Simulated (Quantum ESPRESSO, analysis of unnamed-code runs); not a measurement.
# BP (F-43m):H_P (+1), modes by finite differences (Quantum ESPRESSO), part 2 of 2

Aim: the highest vibrational modes at H_P in BP (F-43m), charge +1, from forces under small displacements. Model: a cell of 54 host atoms with 1 P taken out and 1 H put in.

Quantum ESPRESSO 7.5; Quantum ESPRESSO plane-wave DFT, PBE, JTH 2.0 PBE potentials; relaxation and finite-displacement force constants of a defect supercell.

So far: Set-up; Relaxation.

## 2. Relaxation (continued)

Level of this step: Quantum ESPRESSO plane-wave DFT, PBE, JTH 2.0 PBE potentials; relaxation of all atoms of a defect supercell at fixed charge in a uniform background (Quantum ESPRESSO).

Relaxation path (22 of 27):

```csv
step,energy less that of the first step (eV)
0,0.0000
1,-0.9438
2,-1.4439
4,-1.7824
5,-2.0074
6,-2.2646
7,-2.5597
9,-3.2412
10,-3.2860
11,-3.3372
12,-3.3662
14,-3.4061
15,-3.4148
16,-3.4218
17,-3.4252
19,-3.4280
20,-3.4290
21,-3.4296
22,-3.4299
24,-3.4302
25,-3.4302
26,-3.4303
```

The atoms that moved most (Å):

```csv
atom,dx,dy,dz,length
H10,-0.456,-0.480,0.464,0.808
B17,0.227,-0.320,-0.247,0.463
B29,-0.167,0.275,-0.190,0.373
B35,0.165,0.021,0.232,0.285
B33,0.036,-0.074,0.173,0.192
B53,0.033,0.023,-0.035,0.054
B49,0.012,0.030,-0.034,0.047
P46,-0.042,0.017,0.000,0.045
```

First to last step the energy falls by 3.430 eV; the largest move, 0.81 Å, is that of H10.

## 3. Displaced atoms

Forces at +u and −u give one row of force constants by a central difference; the threshold is tighter, since small differences of forces are read.

5 atoms, the light atom and those nearest to it (P8, H10, P14, P26 and B33) are moved by ±0.015 Å along x, y and z, one at a time: 30 runs. The first:

Input file pw.in:

```
&CONTROL
  calculation = 'scf'
  prefix = 'pwscf'
  outdir = './tmp'
  pseudo_dir = './pseudo'
  tprnfor = .true.
  disk_io = 'low'
/
&SYSTEM
  ibrav = 0
  nat = 54
  ntyp = 3
  ecutwfc = 40
  ecutrho = 240
  nbnd = 114
  occupations = 'smearing'
  smearing = 'fd'
  degauss = 0.00073499
  nspin = 2
  starting_magnetization(1) = 0.1667
  starting_magnetization(2) = 0.1
  starting_magnetization(3) = 0.5
  tot_magnetization = 1
  tot_charge = 1
  nosym = .true.
/
&ELECTRONS
  conv_thr = 1d-09
  electron_maxstep = 100
  mixing_beta = 0.3
  startingpot = 'file'
  startingwfc = 'file'
/
ATOMIC_SPECIES
B     10.8100 B.GGA_PBE-JTH.UPF
P     30.9738 P.GGA_PBE-JTH.UPF
H      1.0080 H.GGA_PBE-JTH.UPF
CELL_PARAMETERS angstrom
   0.0000000000    6.8207983524    6.8207983524
   6.8207983524    0.0000000000    6.8207983524
   6.8207983524    6.8207983524    0.0000000000
ATOMIC_POSITIONS crystal
B     -0.0003690697   -0.0014187641    0.0015360393
P      0.2499874776    0.2481451528    0.2518396798
[... 7 atom lines left out ...]
H      0.2856076160    0.6170435477    0.4768740878
[... 5 atom lines left out ...]
P      0.2487771806    0.9155607598    0.5833912218
B     -0.0394622183    0.6782392706    0.6812593687
[... 11 atom lines left out ...]
B      0.3467039356    0.2920472532    0.6812925381
[... 3 atom lines left out ...]
B      0.3376136669    0.6691457942    0.3219587213
[... 1 atom line left out ...]
B      0.3466693838    0.6781662912    0.6811578442
[... 18 atom lines left out ...]
P      0.9164568657    0.9154388489    0.9184024193
K_POINTS gamma
```

Launch:

```
$ OMP_NUM_THREADS=1 mpirun -n 4 pw.x -in pw.in > pw.out
```

Output:

```text
[shortened: banners, details of potentials and solvers, and blank lines are left out]
[banner, memory and clock lines left out]
     file B.GGA_PBE-JTH.UPF: wavefunction(s)  2S 0S 2P 0P renormalized
     file P.GGA_PBE-JTH.UPF: wavefunction(s)  0S 0P renormalized
     file H.GGA_PBE-JTH.UPF: wavefunction(s)  1S 0S 0P renormalized
     gamma-point specific algorithms are used
     bravais-lattice index     =            0
     lattice parameter (alat)  =      18.2284  a.u.
     unit-cell volume          =    4282.8437 (a.u.)^3
     number of atoms/cell      =           54
     number of atomic types    =            3
     number of electrons       =       211.00 (up: 106.00, down: 105.00)
     number of Kohn-Sham states=          114
     kinetic-energy cutoff     =      40.0000  Ry
     charge density cutoff     =     240.0000  Ry
     scf convergence threshold =      1.0E-09
     mixing beta               =       0.3000
     number of iterations used =            8  plain     mixing
[...]
total energy              =   -1755.49914376 Ry
     estimated scf accuracy    <       0.00617492 Ry
     total magnetization       =     1.00 Bohr mag/cell
[...]
iteration # 11     ecut=    40.00 Ry     beta= 0.30
[...]
k = 0.0000 0.0000 0.0000 (  9099 PWs)   bands (ev):
    -6.4686  -4.6843  -4.6812  -4.6679  -4.6170  -4.6011  -4.5957  -4.5714
[...]
k = 0.0000 0.0000 0.0000 (  9099 PWs)   bands (ev):
    -6.4515  -4.6573  -4.6547  -4.6516  -4.6062  -4.5888  -4.5835  -4.5560
[...]
the spin up/dw Fermi energies are     9.9019    9.0784 ev
!    total energy              =   -1755.49998482 Ry
[...]
estimated scf accuracy    <          7.3E-10 Ry
[...]
total magnetization       =     1.00 Bohr mag/cell
     absolute magnetization    =     1.20 Bohr mag/cell
     convergence has been achieved in  11 iterations
     Forces acting on atoms (cartesian axes, Ry/au):
     atom    1 type  1   force =    -0.00014627   -0.00011603   -0.00004369
[...]
Total force =     0.014531     Total SCF correction =     0.000058
```

Force on H10 when it is itself moved (eV/Å):

```csv
move,Fx,Fy,Fz
−x,0.1224,0.0898,-0.0763
+x,-0.1072,-0.0743,0.0894
−y,0.0911,0.1212,-0.0763
+y,-0.0729,-0.1086,0.0895
−z,-0.0737,-0.0751,0.1247
+z,0.0920,0.0908,-0.1086
```

## 4. The modes

The force constants among the moved atoms are symmetrised, corrected on the diagonal by the sum over all atoms, weighted by the masses and diagonalised.

Frequencies (cm⁻¹): 311, 311, 347, 413, 413, 424, 458, 458, 459, 557, 709, 710, 839, 839, 2337.

The highest, neighbours within 1.3 cm⁻¹ together:

```csv
mode (cm⁻¹),modes,mostly on,share
2337,1,H10,0.92
839,2,H10,0.54
710,2,H10,0.41
557,1,B33,0.57
459,3,3 P atoms,0.99
424,1,3 P atoms,1.00
413,2,3 P atoms,0.98
```

With one mass changed (modes that lie mostly on that atom and can be followed):

```csv
atom,new mass (u),mode (cm⁻¹),with the new mass (cm⁻¹),old over new
H10,2.014,2337,1720,1.359
```

## 5. Outcome

```
atoms displaced      : 5
highest modes        : 2337, 839 (2 modes), 710 (2 modes), 557 cm⁻¹
highest mode lies on : H10, share 0.92
```

**Reading.** The highest mode lies at 2337 cm⁻¹, with a share of 0.92 on H10. In the relaxed cell the nearest neighbours of H10 are B33 at 1.22 Å, P8 at 2.57 Å and P26 at 2.58 Å. A mass of 2.01 u on H10 moves the 2337 cm⁻¹ mode to 1720 cm⁻¹, a ratio of 1.359 against 1.414 for the atom alone on a fixed wall. The host's spectrum isn't part of this session; modes inside it are discrete here only because the other atoms are held. Limits: harmonic modes at zero temperature, one cell at the zone centre, and PBE's own bond lengths, which move frequencies by a few per cent; hydrogen in a bridge or a short hydrogen bond is strongly anharmonic, and modes on the outer displaced atoms depend on the cut.

[Logs are printed without paths, hosts, clocks, repeated set-up lines and the standing remarks that a program may print on its own settings, such as how far it seeks lower states.]

[Hosts, paths, dates, database ids (printed as entryN), source tags and the programs' standing remarks are cut or masked in the printed files.]
